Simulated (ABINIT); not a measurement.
# Quasiparticle gap of BaZnBO3F (P-6) in ABINIT, part 2 of 3

How does a plane-wave GW calculation on BaZnBO3F (P-6) run from the first input to the gap?

ABINIT 10.8.3; LDA and many-body steps on it, plane waves. Known limits of the many-body steps: not at the basis limit; d shell near the gap, gap tends to lie low; no spin-orbit coupling; coarse k mesh.

So far. Step 2 (Ground state): The gap is indirect, with the least direct gap 0.60 eV higher.

## 3. Bands along the symmetry lines

Level of this step: DFT, LDA, plane waves, norm-conserving pseudopotentials (ABINIT).

Levels along a band path, at the cheap level, show where the edges lie and whether the meshes to come will hold them.

The input, run.abi:

```
acell 3*1.0 Angstrom
rprim 
  5.065789999979 0.000000000005 0.000000000000
  -2.532894999994 4.387102830216 0.000000000000
  0.000000000000 0.000000000000 4.279990000000
ntypat 5
znucl 56 30 5 8 9
natom 7
typat 1 2 3 4 4 4 5
xred 
  0.000000000000 0.000000000000 0.000000000000
  0.333333333333 0.666666666667 0.500000000000
  0.666666666667 0.333333333333 0.500000000000
  0.386200000000 0.313000000000 0.500000000000
  0.926800000000 0.613800000000 0.500000000000
  0.687000000000 0.073200000000 0.500000000000
  0.333333333333 0.666666666667 0.000000000000
pp_dirpath "pseudos"
pseudos "Ba.upf, Zn.upf, B.upf, O.upf, F.upf"
ecut 36
iscf -2
irdden 1
kptopt 0
nkpt 39
kpt 
  0.00000000 0.00000000 0.00000000
  0.12500000 0.00000000 0.00000000
  0.25000000 0.00000000 0.00000000
  0.37500000 0.00000000 0.00000000
  0.50000000 0.00000000 0.00000000
  0.45833333 0.08333333 0.00000000
  0.41666666 0.16666666 0.00000000
  0.37500000 0.25000000 0.00000000
  0.33333333 0.33333333 0.00000000
  0.25000000 0.25000000 0.00000000
  0.16666666 0.16666666 0.00000000
  0.08333333 0.08333333 0.00000000
  0.00000000 0.00000000 0.00000000
  0.00000000 0.00000000 0.12500000
  0.00000000 0.00000000 0.25000000
  0.00000000 0.00000000 0.37500000
  0.00000000 0.00000000 0.50000000
  0.12500000 0.00000000 0.50000000
  0.25000000 0.00000000 0.50000000
  0.37500000 0.00000000 0.50000000
  0.50000000 0.00000000 0.50000000
  0.45833333 0.08333333 0.50000000
  0.41666666 0.16666666 0.50000000
  0.37500000 0.25000000 0.50000000
  0.33333333 0.33333333 0.50000000
  0.25000000 0.25000000 0.50000000
  0.16666666 0.16666666 0.50000000
  0.08333333 0.08333333 0.50000000
  0.00000000 0.00000000 0.50000000
  0.50000000 0.00000000 0.50000000
  0.50000000 0.00000000 0.37500000
  0.50000000 0.00000000 0.25000000
  0.50000000 0.00000000 0.12500000
  0.50000000 -0.00000000 0.00000000
  0.33333333 0.33333333 0.50000000
  0.33333333 0.33333333 0.37500000
  0.33333333 0.33333333 0.25000000
  0.33333333 0.33333333 0.12500000
  0.33333333 0.33333333 0.00000000
istwfk *1
nband 36
nbdbuf 2
tolwfr 1e-08
nstep 40
prtwf 0
prtvol 0
indata_prefix "in"
outdata_prefix "out"
tmpdata_prefix "tmp"
```

On the command line:

```bash
$ OMP_NUM_THREADS=1 mpirun -n 4 abinit run.abi > log
```

Numbers of over 12 decimals in the logs are rounded to 6 here.

The log of the run:

```text
.Version 10.8.3 of ABINIT. v10.8.2 released Aug 2026.

 Symmetries : space group P-6 (#174); Bravais hP (primitive hexag.)
[... echo of the input left out ...]
== DATASET  1 ==================================================================
-   mpi_nproc: 4, omp_nthreads: 1 (-1 if OMP is not activated)

--- !DatasetInfo
iteration_state: {dtset: 1, }
dimensions: {natom: 7, nkpt: 39, mband: 36, nsppol: 1, nspinor: 1, nspden: 1, mpw: 6682, }
cutoff_energies: {ecut:  36.0, pawecutdg:  -1.0, }
electrons: {nelect:   5.80000000E+01, charge:   0.00000000E+00, occopt:   1.00000000E+00, tsmear:   1.00000000E-02, }

 Real(R)+Recip(G) space primitive vectors, cartesian coordinates (Bohr,Bohr^-1):
 R(1)=  9.5729557  0.0000000  0.0000000  G(1)=  0.1044609  0.0603106  0.0000000
 R(2)= -4.7864779  8.2904228  0.0000000  G(2)=  0.0000000  0.1206211  0.0000000
 R(3)=  0.0000000  0.0000000  8.0880089  G(3)=  0.0000000  0.0000000  0.1236398
 Unit cell volume ucvol=  6.4189553E+02 bohr^3
 Angles (23,13,12)=  9.00000000E+01  9.00000000E+01  1.20000000E+02 degrees

 getcut: wavevector=  0.0000  0.0000  0.0000  ngfft=  54  54  45
         ecut(hartree)=     36.000   => boxcut(ratio)=   2.01416

--- Pseudopotential description ------------------------------------------------
- Ba Generated using ONCVPSP code by D. R. Hamann
- 56.00000  10.00000  180309                  znucl, zion, pspdat
12 -1012 2 -1 1912                            pspcod,pspxc,lmax,lloc,mmax
     nproj     2     2     2
  pspatm : epsatm=   25.95172157
         --- l  ekb(1:nproj) -->
             0    6.668455    0.685657
             1    5.046948    0.410312
             2    2.551809    0.419281
 pspatm: atomic psp has been read  and splines computed

- Zn Generated using ONCVPSP code by D. R. Hamann
- 30.00000  20.00000  180309                  znucl, zion, pspdat
12 -1012 2 -1 1296                            pspcod,pspxc,lmax,lloc,mmax
     nproj     2     2     2
  pspatm : epsatm=   26.73031766
         --- l  ekb(1:nproj) -->
[...]
pspatm: atomic psp has been read  and splines computed

- B Generated using ONCVPSP code by D. R. Hamann
-  5.00000   3.00000  180309                  znucl, zion, pspdat
12 -1012 1 -1 1498                            pspcod,pspxc,lmax,lloc,mmax
     nproj     2     2     0
  pspatm : epsatm=    3.19369156
         --- l  ekb(1:nproj) -->
[...]
pspatm: atomic psp has been read  and splines computed

- O Generated using ONCVPSP code by D. R. Hamann
-  8.00000   6.00000  201201                  znucl, zion, pspdat
12 -1012 2 -1 926                             pspcod,pspxc,lmax,lloc,mmax
     nproj     2     2     1
  pspatm : epsatm=    6.27558587
         --- l  ekb(1:nproj) -->
[...]
2   -1.033686
 pspatm: atomic psp has been read  and splines computed

- F Generated using ONCVPSP code by D. R. Hamann
[...]
Non-SCF case, kpt   38 (  0.33333  0.33333  0.12500), residuals and eigenvalues=
[...]
Non-SCF case, kpt   39 (  0.33333  0.33333  0.00000), residuals and eigenvalues=
[...]
4.2502E-02  5.3543E-02  6.7256E-02  8.9840E-02  1.1576E-01  2.9663E-01
  3.4301E-01  3.6963E-01  3.7540E-01  4.0937E-01  4.1666E-01  4.2332E-01

--- !ResultsGS
iteration_state: {dtset: 1, }
comment   : Summary of ground state results
lattice_vectors:
- [  9.5729557,   0.0000000,   0.0000000, ]
- [ -4.7864779,   8.2904228,   0.0000000, ]
- [  0.0000000,   0.0000000,   8.0880089, ]
lattice_lengths: [   9.57296,    9.57296,    8.08801, ]
lattice_angles: [ 90.000,  90.000, 120.000, ] # degrees, (23, 13, 12)
lattice_volume:   6.4189553E+02
convergence: {deltae:  0.000E+00, res2:  0.000E+00, residm:  9.977E-09, diffor:  0.000E+00, }
etotal    :  -3.14497735E+02
entropy   :   0.00000000E+00
fermie    :   1.15760565E-01
cartesian_stress_tensor: null
pressure_GPa: null
xred      :
- [  0.0000E+00,   0.0000E+00,   0.0000E+00, Ba]
- [  3.3333E-01,   6.6667E-01,   5.0000E-01, Zn]
- [  6.6667E-01,   3.3333E-01,   5.0000E-01,  B]
- [  3.8620E-01,   3.1300E-01,   5.0000E-01,  O]
- [  9.2680E-01,   6.1380E-01,   5.0000E-01,  O]
- [  6.8700E-01,   7.3200E-02,   5.0000E-01,  O]
- [  3.3333E-01,   6.6667E-01,   0.0000E+00,  F]
cartesian_forces: null
force_length_stats: {min: null, max: null, mean: null, }

 Integrated electronic density in atomic spheres:
 ------------------------------------------------
 Atom  Sphere_radius  Integrated_density
[...]
================================================================================

 ----iterations are completed or convergence reached----

 Mean square residual over all n,k,spin=   58.010E-10; max=  99.772E-10
 reduced coordinates (array xred) for    7 atoms
[...]
0.687000000000      0.073200000000      0.500000000000
       0.333333333333      0.666666666667      0.000000000000

 cartesian coordinates (angstrom) at end:
[...]
length scales=  1.889726125908  1.889726125908  1.889726125908 bohr
              =  1.000000000000  1.000000000000  1.000000000000 angstroms
 prteigrs : about to open file out_EIG
 Eigenvalues (hartree) for nkpt=  39  k points:
 kpt#   1, nband= 36, wtk=  1.00000, kpt=  0.0000  0.0000  0.0000 (reduced coord)
[...]
kpt#   2, nband= 36, wtk=  1.00000, kpt=  0.1250  0.0000  0.0000 (reduced coord)
[...]
kpt#   3, nband= 36, wtk=  1.00000, kpt=  0.2500  0.0000  0.0000 (reduced coord)
[...]
kpt#  38, nband= 36, wtk=  1.00000, kpt=  0.3333  0.3333  0.1250 (reduced coord)
[...]
0.38040    0.40093    0.42215    0.42723
 kpt#  39, nband= 36, wtk=  1.00000, kpt=  0.3333  0.3333  0.0000 (reduced coord)
[...]
-0.04227   -0.04179   -0.01907   -0.01366   -0.01326   -0.00130    0.00235    0.00885
   0.04250    0.05354    0.06726    0.08984    0.11576    0.29663    0.34301    0.36963
   0.37540    0.40937    0.41666    0.42332

== END DATASET(S) ==============================================================
================================================================================

 -outvars: echo values of variables after computation  --------
            nband          36
             nkpt          39
          spgroup         174
 [... the other variables as echoed above ...]

 Calculation completed.
```

This step gave:

```
gap                        : 3.590 eV
k of the valence top       : 0.3333, 0.3333, 0
k of the conduction bottom : 0, 0, 0
least direct gap           : 4.188 eV
```

The gap is 3.590 eV, as in the run before at this level.

Electronic bands along the path, in eV, zero at the top of the highest filled band:

```csv
point,band 26,band 27,band 28,band 29,band 30,band 31,band 32,band 33
Γ,-1.26,-1.26,-0.60,-0.60,3.59,6.00,6.82,6.82
halfway,-1.28,-1.12,-1.01,-0.55,4.38,6.06,6.67,7.10
M,-1.47,-1.30,-0.79,-0.15,4.95,6.03,6.87,7.24
halfway,-1.56,-1.31,-0.75,-0.08,4.94,6.08,6.89,7.16
K,-1.69,-1.32,-0.71,0.00,4.92,6.18,6.91,7.07
halfway,-1.29,-1.19,-0.94,-0.47,4.56,5.97,6.75,7.05
Γ,-1.26,-1.26,-0.60,-0.60,3.59,6.00,6.82,6.82
halfway,-1.06,-0.79,-0.65,-0.65,4.49,5.99,6.97,6.97
A,-0.85,-0.74,-0.74,-0.11,5.37,6.58,7.09,7.30
halfway,-1.09,-0.92,-0.87,-0.14,5.64,6.41,6.47,7.40
L,-1.38,-1.02,-0.89,-0.16,5.58,6.35,6.59,7.30
halfway,-1.34,-1.05,-0.86,-0.17,5.61,6.31,6.51,7.14
H,-1.28,-1.10,-0.81,-0.18,5.63,6.26,6.45,7.03
halfway,-1.18,-0.94,-0.89,-0.14,5.68,6.38,6.42,7.42
A,-0.85,-0.74,-0.74,-0.11,5.37,6.58,7.09,7.30
jump to L,-1.38,-1.02,-0.89,-0.16,5.58,6.35,6.59,7.30
halfway,-1.57,-0.99,-0.93,-0.15,5.11,6.10,7.10,7.48
M,-1.47,-1.30,-0.79,-0.15,4.95,6.03,6.87,7.24
jump to H,-1.28,-1.10,-0.81,-0.18,5.63,6.26,6.45,7.03
halfway,-1.73,-0.99,-0.85,-0.09,5.04,6.20,7.05,7.49
K,-1.69,-1.32,-0.71,0.00,4.92,6.18,6.91,7.07
```

## 4. Empty states on the mesh, 3×3×2 mesh, 81 bands

The sums over transitions need many empty states on a uniform mesh; this step solves for them.

The input, run.abi:

```
acell 3*1.0 Angstrom
rprim 
  5.065789999979 0.000000000005 0.000000000000
  -2.532894999994 4.387102830216 0.000000000000
  0.000000000000 0.000000000000 4.279990000000
ntypat 5
znucl 56 30 5 8 9
natom 7
typat 1 2 3 4 4 4 5
xred 
  0.000000000000 0.000000000000 0.000000000000
  0.333333333333 0.666666666667 0.500000000000
  0.666666666667 0.333333333333 0.500000000000
  0.386200000000 0.313000000000 0.500000000000
  0.926800000000 0.613800000000 0.500000000000
  0.687000000000 0.073200000000 0.500000000000
  0.333333333333 0.666666666667 0.000000000000
pp_dirpath "pseudos"
pseudos "Ba.upf, Zn.upf, B.upf, O.upf, F.upf"
ecut 36
ngkpt 3 3 2
nshiftk 1
shiftk 0 0 0
kptopt 1
chksymbreak 0
iscf -2
irdden 1
istwfk *1
nband 81
nbdbuf 6
tolwfr 1e-09
nstep 60
prtvol 0
indata_prefix "in"
outdata_prefix "out"
tmpdata_prefix "tmp"
```

The log of the run:

```text
.Version 10.8.3 of ABINIT. v10.8.2 released Aug 2026.

 Symmetries : space group P-6 (#174); Bravais hP (primitive hexag.)
[... echo of the input left out ...]
== DATASET  1 ==================================================================
-   mpi_nproc: 4, omp_nthreads: 1 (-1 if OMP is not activated)

--- !DatasetInfo
iteration_state: {dtset: 1, }
dimensions: {natom: 7, nkpt: 6, mband: 81, nsppol: 1, nspinor: 1, nspden: 1, mpw: 6682, }
cutoff_energies: {ecut:  36.0, pawecutdg:  -1.0, }
electrons: {nelect:   5.80000000E+01, charge:   0.00000000E+00, occopt:   1.00000000E+00, tsmear:   1.00000000E-02, }

 Real(R)+Recip(G) space primitive vectors, cartesian coordinates (Bohr,Bohr^-1):
 R(1)=  9.5729557  0.0000000  0.0000000  G(1)=  0.1044609  0.0603106  0.0000000
 R(2)= -4.7864779  8.2904228  0.0000000  G(2)=  0.0000000  0.1206211  0.0000000
 R(3)=  0.0000000  0.0000000  8.0880089  G(3)=  0.0000000  0.0000000  0.1236398
 Unit cell volume ucvol=  6.4189553E+02 bohr^3
 Angles (23,13,12)=  9.00000000E+01  9.00000000E+01  1.20000000E+02 degrees

 getcut: wavevector=  0.0000  0.0000  0.0000  ngfft=  54  54  45
         ecut(hartree)=     36.000   => boxcut(ratio)=   2.01416

--- Pseudopotential description ------------------------------------------------
- Ba Generated using ONCVPSP code by D. R. Hamann
- 56.00000  10.00000  180309                  znucl, zion, pspdat
12 -1012 2 -1 1912                            pspcod,pspxc,lmax,lloc,mmax
     nproj     2     2     2
  pspatm : epsatm=   25.95172157
         --- l  ekb(1:nproj) -->
             0    6.668455    0.685657
             1    5.046948    0.410312
             2    2.551809    0.419281
 pspatm: atomic psp has been read  and splines computed

- Zn Generated using ONCVPSP code by D. R. Hamann
- 30.00000  20.00000  180309                  znucl, zion, pspdat
12 -1012 2 -1 1296                            pspcod,pspxc,lmax,lloc,mmax
     nproj     2     2     2
  pspatm : epsatm=   26.73031766
         --- l  ekb(1:nproj) -->
[...]
pspatm: atomic psp has been read  and splines computed

- B Generated using ONCVPSP code by D. R. Hamann
-  5.00000   3.00000  180309                  znucl, zion, pspdat
12 -1012 1 -1 1498                            pspcod,pspxc,lmax,lloc,mmax
     nproj     2     2     0
  pspatm : epsatm=    3.19369156
         --- l  ekb(1:nproj) -->
[...]
pspatm: atomic psp has been read  and splines computed

- O Generated using ONCVPSP code by D. R. Hamann
-  8.00000   6.00000  201201                  znucl, zion, pspdat
12 -1012 2 -1 926                             pspcod,pspxc,lmax,lloc,mmax
     nproj     2     2     1
  pspatm : epsatm=    6.27558587
         --- l  ekb(1:nproj) -->
[...]
2   -1.033686
 pspatm: atomic psp has been read  and splines computed

- F Generated using ONCVPSP code by D. R. Hamann
[...]
3.22E-10  6.57E-10  4.58E-10  8.80E-10  2.14E-10  2.42E-10  7.06E-10  6.35E-10
[...]
4.55E-05
 -4.3764E+00 -2.7094E+00 -2.7090E+00 -2.7090E+00 -8.0892E-01 -6.6316E-01
 -5.5770E-01 -5.0234E-01 -5.0234E-01 -2.6372E-01 -2.6372E-01 -2.5886E-01
 -1.1864E-01 -7.6719E-02 -7.6719E-02 -4.5189E-02 -4.3380E-02 -4.3380E-02
[...]
1.1076E+00  1.1076E+00  1.1674E+00  1.1926E+00  1.1926E+00  1.2045E+00
  1.2372E+00  1.2372E+00  1.2847E+00  1.2944E+00  1.2944E+00  1.3100E+00
[...]
prteigrs : prtvol=0 or 1, do not print more k-points.

--- !ResultsGS
iteration_state: {dtset: 1, }
comment   : Summary of ground state results
lattice_vectors:
- [  9.5729557,   0.0000000,   0.0000000, ]
- [ -4.7864779,   8.2904228,   0.0000000, ]
- [  0.0000000,   0.0000000,   8.0880089, ]
lattice_lengths: [   9.57296,    9.57296,    8.08801, ]
lattice_angles: [ 90.000,  90.000, 120.000, ] # degrees, (23, 13, 12)
lattice_volume:   6.4189553E+02
convergence: {deltae:  0.000E+00, res2:  0.000E+00, residm:  9.972E-10, diffor:  0.000E+00, }
etotal    :  -3.14497735E+02
entropy   :   0.00000000E+00
fermie    :   1.15760565E-01
cartesian_stress_tensor: null
pressure_GPa: null
xred      :
- [  0.0000E+00,   0.0000E+00,   0.0000E+00, Ba]
- [  3.3333E-01,   6.6667E-01,   5.0000E-01, Zn]
- [  6.6667E-01,   3.3333E-01,   5.0000E-01,  B]
- [  3.8620E-01,   3.1300E-01,   5.0000E-01,  O]
- [  9.2680E-01,   6.1380E-01,   5.0000E-01,  O]
- [  6.8700E-01,   7.3200E-02,   5.0000E-01,  O]
- [  3.3333E-01,   6.6667E-01,   0.0000E+00,  F]
cartesian_forces: null
force_length_stats: {min: null, max: null, mean: null, }

 Integrated electronic density in atomic spheres:
 ------------------------------------------------
 Atom  Sphere_radius  Integrated_density
[...]
================================================================================

 ----iterations are completed or convergence reached----

 Mean square residual over all n,k,spin=   52.036E-11; max=  99.716E-11
 reduced coordinates (array xred) for    7 atoms
[...]
0.687000000000      0.073200000000      0.500000000000
       0.333333333333      0.666666666667      0.000000000000

 cartesian coordinates (angstrom) at end:
    1      0.000000     0.000000     0.000000
    2     -3e-12     2.924735     2.139995
    3      2.532895     1.462368     2.139995
    4      1.163612     1.373163     2.139995
    5      3.140283     2.692804     2.139995
    6      3.294790     0.321136     2.139995
    7     -3e-12     2.924735     0.000000
 length scales=  1.889726125908  1.889726125908  1.889726125908 bohr
              =  1.000000000000  1.000000000000  1.000000000000 angstroms
 prteigrs : about to open file out_EIG
 Eigenvalues (hartree) for nkpt=   6  k points:
 kpt#   1, nband= 81, wtk=  0.05556, kpt=  0.0000  0.0000  0.0000 (reduced coord)
[...]
1.08059    1.10649    1.10758    1.10758    1.16737    1.19260    1.19260    1.20454
   1.23716    1.23716    1.28467    1.29437    1.29437    1.31004    1.34013    1.34020
   1.36881
 prteigrs : prtvol=0 or 1, do not print more k-points.

== END DATASET(S) ==============================================================
================================================================================

 -outvars: echo values of variables after computation  --------
            nband          81
             nkpt           6
          spgroup         174
 [... the other variables as echoed above ...]

 Calculation completed.
```

Numbers from this step:

- gap: 3.590 eV
- k of the valence top: 0.3333, 0.3333, 0
- k of the conduction bottom: 0, 0, 0
- least direct gap: 4.188 eV
- k points computed: 6
- lowest point of the top converged band, above the valence top: 30.47 eV

On this mesh the gap is 3.590 eV.

## 5. Screening, 3×3×2 mesh, 75 bands, screening to 98 eV

The RPA dielectric matrix is built and inverted for each q.

This step: RPA screening on LDA, plane waves, norm-conserving pseudopotentials.

Edit run.abi of step 4 so:

```diff
@@ -25,10 +25,11 @@
 chksymbreak 0
-iscf -2
-irdden 1
 istwfk *1
-nband 81
-nbdbuf 6
-tolwfr 1e-09
-nstep 60
-prtvol 0
+occopt 1
+irdwfk 1
+optdriver 3
+nband 75
+ecuteps 3.6
+inclvkb 2
+awtr 1
+symchi 1
 indata_prefix "in"
```

The log of the run:

```text
.Version 10.8.3 of ABINIT. v10.8.2 released Aug 2026.

 Symmetries : space group P-6 (#174); Bravais hP (primitive hexag.)
[... echo of the input left out ...]
== DATASET  1 ==================================================================
-   mpi_nproc: 4, omp_nthreads: 1 (-1 if OMP is not activated)

--- !DatasetInfo
iteration_state: {dtset: 1, }
dimensions: {natom: 7, nkpt: 6, mband: 75, nsppol: 1, nspinor: 1, nspden: 1, mpw: 6682, }
cutoff_energies: {ecut:  36.0, pawecutdg:  -1.0, }
electrons: {nelect:   5.80000000E+01, charge:   0.00000000E+00, occopt:   1.00000000E+00, tsmear:   1.00000000E-02, }

 SCREENING: Calculation of the susceptibility and dielectric matrices

 Based on a program developped by R.W. Godby, V. Olevano, G. Onida, and L. Reining.
 Incorporated in ABINIT by V. Olevano, G.-M. Rignanese, and M. Torrent.
.Using double precision arithmetic ; gwpc =  8

[... cell and pseudopotentials left out ...]
--------------------------------------------------------------------------------

 ==== K-mesh for the wavefunctions ====
 Number of points in the irreducible wedge :     6
[... list of points left out ...]
 Together with  6 symmetry operations and time-reversal symmetry
 yields    18 points in the full Brillouin Zone.

 ==== Q-mesh for the screening function ====
 Number of points in the irreducible wedge :     6
[... list of points left out ...]
 Together with  6 symmetry operations and time-reversal symmetry
 yields    18 points in the full Brillouin Zone.

 setmesh: FFT mesh size selected  =    30x   30x   30
          total number of points  =        27000

 vcoul_init : cutoff-mode = AUXILIARY_FUNCTION
 q-points for optical limit:   1
     1)      0.000010    0.000020    0.000030

- screening: taking advantage of time-reversal symmetry
- Maximum band index for partially occupied states nbvw = 29
- Remaining bands to be divided among processors   nbcw = 46
- Number of bands treated by each node ~11

 Number of electrons calculated from density =   58.0000; Expected =   58.0000
 average of density, n =  0.090357
 r_s =    1.3824
 omega_plasma =   28.9960 [eV]

 calculating chi0 at frequencies [eV] :
  1    0.000000E+00    0.000000E+00
  2    0.000000E+00    2.899596E+01

--------------------------------------------------------------------------------
  q-point number  1        q = ( 0.000000, 0.000000, 0.000000) [r.l.u.]
--------------------------------------------------------------------------------
[... chi0 elements left out ...]
 For q-point:  0.000010 0.000020 0.000030
  dielectric constant =   2.8971
  dielectric constant without local fields =   3.1590

  Average fulfillment of the sum rule on Im[epsilon] for q-point    1 :     29.54  [%]
[... wings left out ...]
  q-point number  2        q = ( 0.333333, 0.000000, 0.000000) [r.l.u.]
--------------------------------------------------------------------------------
[... chi0 elements left out ...]
  Average fulfillment of the sum rule on Im[epsilon] for q-point    2 :     39.19  [%]

 [... 4 further q-points ...]
```

Numbers from this step:

| Property | Result |
| --- | --- |
| ε∞ with local fields, on this mesh, along the program's q direction | 2.897 |
| the same without local fields | 3.159 |
| plasma frequency | 29.00 eV |
| plane waves in the screening matrix | 205 |

Local fields lower ε∞ by 8 %. On a Γ-centred mesh this coarse the value itself is usually too large, while a short band sum pulls it down.

(Continued in part 3 of 3.)

[Paths, hosts, dates, memory and timing lines, banners, echoed tables and standing remarks are left out of the program output.]

[Logs are printed without paths, hosts, clocks, repeated set-up lines and the standing remarks that a program may print on its own settings, such as how far it seeks lower states.]

[Runs of the session that timed out or met a known fault of the program may be left out.]

[Hosts, paths, dates, database ids (printed as entryN), source tags and the programs' standing remarks are cut or masked in the printed files.]

[G0W0 gaps are taken among the corrected bands and points alone; a level outside them can change the order at an edge.]

[Where the unnamed code stands beside ABINIT at settings called matched, ABINIT's density can come from a denser mesh and the files from another edition; pairs whose starting gaps differed by over 0.03 eV were left out, so agreement reads better than it is.]
